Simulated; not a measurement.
# Charge state 0 of B_Li in LiF (Fm-3m), part 2 of 2

One charge state (0) of a substitutional impurity in LiF (Fm-3m), run in a cell of 54 host atoms with 1 Li taken out and 1 B put in.

Plane-wave PAW DFT, PBEsol; relaxation and single points of a defect supercell.

So far. Step 2 (Relaxation, PBEsol): Among the atoms that came to bonding distance: F44–B51 1.50 Å (from 2.00); F50–B51 1.50 Å (from 2.00).

## (3) Single point

Level of this step: plane-wave PAW DFT, PBEsol; single point of a neutral defect supercell on the structure relaxed with PBEsol; PAW set soft_1.

The relaxed structure is kept and the sampling changed to a 2×2×2 shifted mesh. This run also reports how far each state near the gap is spread.

The sampling is now a 2×2×2 shifted mesh.

q0.point/input.yaml reads:

```yaml
crystal:
  checkpoint: "../q0.relax.run"
  host: checkpoint
basis:
  ecutwfc: 420
  xc_grid: 2
hamiltonian:
  xc: pbesol
  pseudopotentials: { kind: paw, paw: { folder: soft_1 }, xc_functional: pbe }
kpoints:
  mp_grid: { grid: [2, 2, 2], shift: [0.5, 0.5, 0.5] }
scf:
  occupations: { method: fermi_dirac, width: 0.01 }
  max_iter: 60
output:
  forces: true
  eigenvalues: true
  charged_corrections:
    epsilon: 2.09
    static_epsilon: 9.46
    defect_position: [0.666667, 0.666667, 0.333333]
  eigenstates: { localisation: true }
  populations: true
  band_densities: [{ bands: [v1, v1] }, { bands: [c1, c1] }]
  write_density: true
  write_potential: true
  volumetric_format: npy
checkpoint:
  read: "../q0.relax.run"
  write: "../q0.point.run"
  compress: false
  write_wavefunctions: false
  write_every: 100000
```

Launch:

```
> dft run input.yaml --threads 4 --pin off --max-ram 7536MiB --backend cpu --events-out ev --progress --plain --runs-dir out
```

Numbers of over 12 decimals in the logs are rounded to 6 here.

The program printed:

```text
[...]
crystal.checkpoint: the structure is that of <dir>, a `relax` run, at its step 10: its result, under pbesol at a charge of 0 e; 54 atoms read, 0 with a starting moment; crystal.structure_sha256 for this input is
[...]
Crystal: 54 atoms, lattice volume = 434.138 Å³
Basis set: ecut = 420 eV, 8441 PW (Γ), exchange–correlation on 120×120×120 points (8 copies of the dense FFT grid, shifted against one another)
Bands: 189, of which v1, the nominal top of the filled ones, is band 135 counted from 1 (134 counted from 0)
Symmetry: 1 space group operations
[...]
k-points: 4 of 8 (time reversal used)
[...]
Stability of the state it starts from, as read at its close in the unpolarized treatment: not read negative (Ritz values of 1 − χ₀K, real part plus size of imaginary part, from 1.1 to 2.4, by its mixing steps under no symmetry)
[...]
iter 1 solved again at ethr=9.28e-7 eV; its pass at ethr=3.10e-3 eV (dr2=2.50e-3 eV) is discarded
[...]
SCF iter   6: F=-27118.860995 eV  HF=-27118.860995 eV  |F-HF|=4.66e-9  |Δ(HF+E_count)|=   1.85e-7  Δρ=2.76e-6  dr2=1.85e-8  ethr=3.70e-11  ⟨swp⟩=14.2  Hψ=5400  notcnv=0
SCF 1 converged in 6 iterations: F = -27118.860995 eV  dr2 = 1.85e-8
[...]
SCF converged after 6 iterations
Free energy (F): -27118.860995 eV
[...]
Internal energy: -27118.860995 eV  (E = F + TS)
E sigma→0 (E₀):  -27118.860995 eV
Fermi energy:    7.602281 eV
[...]
--- Forces (eV/Å), atoms counted from 1 ---
  atom   1  Li    -0.00351727    -0.00065366    -0.00385082
  atom   2  F      0.00163848     0.00106738     0.00334467
  [... 25 atoms left out ...]
  atom  28  F     -0.00787259     0.00223511    -0.02292492
  [... 3 atoms left out ...]
  atom  32  F     -0.00205550    -0.02477697     0.00815040
  [... 1 atom left out ...]
  atom  34  F      0.02447734    -0.00018547     0.00796720
  atom  35  Li    -0.01271814     0.00066502     0.01306519
  [... 8 atoms left out ...]
  atom  44  F     -0.07947397    -0.00747398     0.01063052
  [... 1 atom left out ...]
  atom  46  F     -0.00870732     0.02167120     0.00236867
  atom  47  Li     0.00382845    -0.01382615     0.01021656
  [... 2 atoms left out ...]
  atom  50  F     -0.01045421     0.01013094     0.07868465
  atom  51  B      0.06919036    -0.00185789    -0.06979710
  [... 1 atom left out ...]
  atom  53  Li    -0.00194022    -0.00432065    -0.00290713
  [... 1 atom left out ...]
  max |Σ_I F_I| component: 3.65e-5 eV/Å
--- Band table (eV) ---
[...]
[... further k-points left out ...]
--- Löwdin populations: 54 sites ---
  site symbol       q [e]
     0     Li      2.2187
     1      F      7.7185
  [... 25 atoms left out ...]
    27      F      7.7237
  [... 3 atoms left out ...]
    31      F      7.6708
  [... 1 atom left out ...]
    33      F      7.7238
    34     Li      2.2292
  [... 8 atoms left out ...]
    43      F      7.3762
  [... 1 atom left out ...]
    45      F      7.6719
    46     Li      2.2299
  [... 2 atoms left out ...]
    49      F      7.3764
    50      B      2.9157
  [... 1 atom left out ...]
    52     Li      2.2302
  [... 1 atom left out ...]
  spilling = 0.005856 (of n_electrons = 270.000000)
--- Band densities, each state counted as filled ---
  window                                       electrons  max residual (eV)  cut levels
  bands: [v1, v1]                               2.000000             3.4e-9           0
  bands: [c1, c1]                               2.000000             4.0e-5           0
```

Wall time 21 s (4 threads of Arm Neoverse V2, shared host); peak memory 1.8 GiB.

Under PBEsol at a 2×2×2 shifted mesh the largest force component on this structure is 0.08 eV/Å.

States next to the filling edge at the first k-point, on the run's own zero (eigenstates.tsv). The participation number counts the atoms that a state is spread over, of 54; bands count from 0.

| spin | band | energy (eV) | occupation | participation | largest share on | share |
| --- | --- | --- | --- | --- | --- | --- |
| both | 129 | 1.072 | 2.00 | 10.7 | F34 | 0.19 |
| both | 130 | 1.105 | 2.00 | 11.8 | F34 | 0.14 |
| both | 131 | 1.170 | 2.00 | 10.3 | F28 | 0.18 |
| both | 132 | 1.225 | 2.00 | 11.3 | F28 | 0.18 |
| both | 133 | 1.266 | 2.00 | 8.7 | F34 | 0.21 |
| both | 134 | 6.078 | 2.00 | 2.9 | B51 | 0.57 |
| both | 135 | 9.071 | 0.00 | 2.9 | B51 | 0.56 |
| both | 136 | 10.296 | 0.00 | 34.8 | B51 | 0.08 |
| both | 137 | 10.764 | 0.00 | 17.2 | B51 | 0.18 |
| both | 138 | 11.393 | 0.00 | 37.3 | B51 | 0.07 |
| both | 139 | 11.561 | 0.00 | 47.3 | F26 | 0.03 |

Under PBEsol at the first k-point of a 2×2×2 shifted mesh, the highest filled state is spread over 3 of 54 atoms, and the lowest empty one, 2.99 eV above it, is spread over 3 of 54 atoms.

Valence electrons by atom (Löwdin), nearest atoms first, with the excess over far atoms of the same element, which can also hold differences between inequivalent host sites (the log counts sites from 0):

| atom | distance from the centre (Å) | electrons | excess |
| --- | --- | --- | --- |
| B51 | 0.41 | 2.916 | - |
| F44 | 1.79 | 7.376 | -0.345 |
| F50 | 1.80 | 7.376 | -0.344 |
| F46 | 2.27 | 7.672 | -0.049 |
| F32 | 2.27 | 7.671 | -0.050 |
| F28 | 2.32 | 7.724 | 0.003 |
| F34 | 2.32 | 7.724 | 0.003 |
| Li35 | 2.56 | 2.229 | 0.009 |

Smooth density of the highest filled band in the ac plane at fractional y = 0.667, through the centre, with atoms of Li and B within 0.45 Å of it.

Ten steps, logarithmic in the rise over the least value, from '_' (0.00 Å⁻³) to '@' (0.74 Å⁻³), each cell a mean:
```
________________________________________________
________________________________________________
________________________________________________
________________________________________________
________________________________________________
________________________________________________
________________________________________________
________________________________________________
________________________________________________
________________________________________________
______________________....::::....______________
____________________..::--------::..____________
____________________..::--++++++==--..__________
____________________..::==**######++--..________
____________________..::==**%%@@@@##++--..______
______________________::==**%%@@@@%%##==::______
______________________..--++##@@@@##**==::______
________________________..--++####++==::..______
__________________________..--++++==--..________
____________________________..::--::____________
________________________________....____________
________________________________________________
________________________________________________
________________________________________________
```
Columns run along a (8.5 Å), rows up along c (8.5 Å). Atoms in or near the plane, at fractional coordinates: Li at (0.03, 0.97), Li at (0.01, 0.35), Li at (0.00, 0.67), Li at (0.33, 0.00), Li at (0.35, 0.34), Li at (0.37, 0.63), Li at (0.65, 0.98), B at (0.71, 0.28), Li at (0.66, 0.65).

Smooth density of the lowest empty band in the ac plane at fractional y = 0.667, through the centre, with atoms of Li and B within 0.45 Å of it.

Values in Å⁻³, 13 rows by 16 columns, each cell a mean:
```
0.00 0.00 0.00 0.00 0.00 0.00 0.00 0.00 0.00 0.00 0.00 0.00 0.00 0.00 0.00 0.00
0.00 0.00 0.00 0.00 0.00 0.00 0.00 0.00 0.00 0.00 0.00 0.00 0.00 0.00 0.00 0.00
0.00 0.00 0.00 0.00 0.00 0.00 0.00 0.00 0.00 0.00 0.00 0.00 0.00 0.00 0.00 0.00
0.00 0.00 0.00 0.00 0.00 0.00 0.00 0.00 0.00 0.00 0.00 0.00 0.00 0.00 0.00 0.00
0.00 0.00 0.00 0.00 0.00 0.00 0.00 0.00 0.00 0.00 0.00 0.00 0.00 0.00 0.00 0.00
0.00 0.00 0.00 0.00 0.00 0.00 0.00 0.00 0.00 0.01 0.01 0.01 0.00 0.00 0.00 0.00
0.00 0.00 0.00 0.00 0.00 0.00 0.00 0.00 0.00 0.01 0.03 0.03 0.01 0.00 0.00 0.00
0.00 0.00 0.00 0.00 0.00 0.00 0.00 0.01 0.01 0.01 0.05 0.14 0.08 0.02 0.00 0.00
0.00 0.00 0.00 0.00 0.00 0.00 0.00 0.01 0.03 0.08 0.12 0.36 0.40 0.10 0.02 0.00
0.00 0.00 0.00 0.00 0.00 0.00 0.00 0.01 0.02 0.10 0.38 0.45 0.24 0.12 0.02 0.00
0.00 0.00 0.00 0.00 0.00 0.00 0.00 0.00 0.01 0.02 0.10 0.20 0.07 0.01 0.01 0.00
0.00 0.00 0.00 0.00 0.00 0.00 0.00 0.00 0.00 0.00 0.01 0.02 0.02 0.00 0.00 0.00
0.00 0.00 0.00 0.00 0.00 0.00 0.00 0.00 0.00 0.00 0.00 0.00 0.00 0.00 0.00 0.00
```
Columns run along a (8.5 Å), rows up along c (8.5 Å). Atoms in or near the plane, at fractional coordinates: Li at (0.03, 0.97), Li at (0.01, 0.35), Li at (0.00, 0.67), Li at (0.33, 0.00), Li at (0.35, 0.34), Li at (0.37, 0.63), Li at (0.65, 0.98), B at (0.71, 0.28), Li at (0.66, 0.65).

Valence density in the ac plane at fractional y = 0.667, through the centre, with atoms of Li and B within 0.45 Å of it. It is the smooth field of the valence electrons, not physical close to the nuclei.

Ten steps, logarithmic in the rise over the least value, from '0' (0.0 e/Å³) to '9' (7.3 e/Å³), each cell a mean:
```
996110169720003896100005
686111025510111465101101
133111100100111011101110
011000000111011001111111
011100000111100001111000
101100000011100000111012
620000023111113641000047
961000168720005995000049
973000059951003897100016
441011126861000366201101
000011111320000011001110
011111110000000000001111
011100000000011110000010
211110121000112322100013
841100377400123443210037
983000289820023554321027
874000058840013444332104
231111003520012343443210
000011100000001234444321
001111100111000123443321
011110000111100012343221
001110121011101101233211
420110476201114641122113
872000499610016984001016
```
Columns run along a (8.5 Å), rows up along c (8.5 Å). Atoms in or near the plane, at fractional coordinates: Li at (0.03, 0.97), Li at (0.01, 0.35), Li at (0.00, 0.67), Li at (0.33, 0.00), Li at (0.35, 0.34), Li at (0.37, 0.63), Li at (0.65, 0.98), B at (0.71, 0.28), Li at (0.66, 0.65).

From the caveats of place-levels on the PBEsol run of this state at a 2×2×2 shifted mesh, each cut to its opening words:

- charge 0: its alignment with the host at atomic sites is doubtful: the cell is too small to show whether the defect's potential has decayed: take a larger one

## (4) Summary of results

- charge: 0
- total moment: none, the run has no spin polarisation
- energy gained in the first finished relaxation of this state as set up: 1.20 eV, from the randomly displaced start
- largest displacement from the ideal sites: 0.41 Å
- neighbours of B51: F 1.50, F 1.50, F 2.29, F 2.30, F 2.62, F 2.62, Li 2.68 Å
- move of B51 off its site: 0.41 Å
- highest filled state at the first k-point: spread over 3 of 54 atoms
- lowest empty state at the first k-point: 2.99 eV above it, spread over 3 of 54 atoms

**Reading.** At charge 0 the cell relaxes by 1.20 eV from its start (a figure that depends in part on that start) in its first finished relaxation; after the last one (PBEsol) atoms stand up to 0.41 Å from the ideal sites; at the first k-point the highest filled state is spread over 3 of 54 atoms and the lowest empty one lies 2.99 eV above it. place-levels (PBEsol) holds charge 0 at 0 μB, and puts (+1/0) at 5.86 eV and (0/−1) at 6.41 eV above the valence top, with a gap of 9.06 eV. The energy fell by 1.197 eV from the randomly displaced start; against the sites as typed, B51 ends farthest off, by 0.41 Å, once the mean shift is taken out. Limits: the images are only 8.5 Å apart; PBEsol makes the gap too small and tends to spread out bound carriers.

[Logs are printed without paths, hosts, clocks, repeated set-up lines and the standing remarks that a program may print on its own settings, such as how far it seeks lower states.]

[Hosts, paths, dates, database ids (printed as entryN), source tags and the programs' standing remarks are cut or masked in the printed files.]

[A defect's name tells the site on which it was built; relaxed atoms can leave that site.]

[For some hosts the program warned that the k-mesh of the response run may be too coarse for force constants and the static dielectric constant; such warnings are not shown here.]
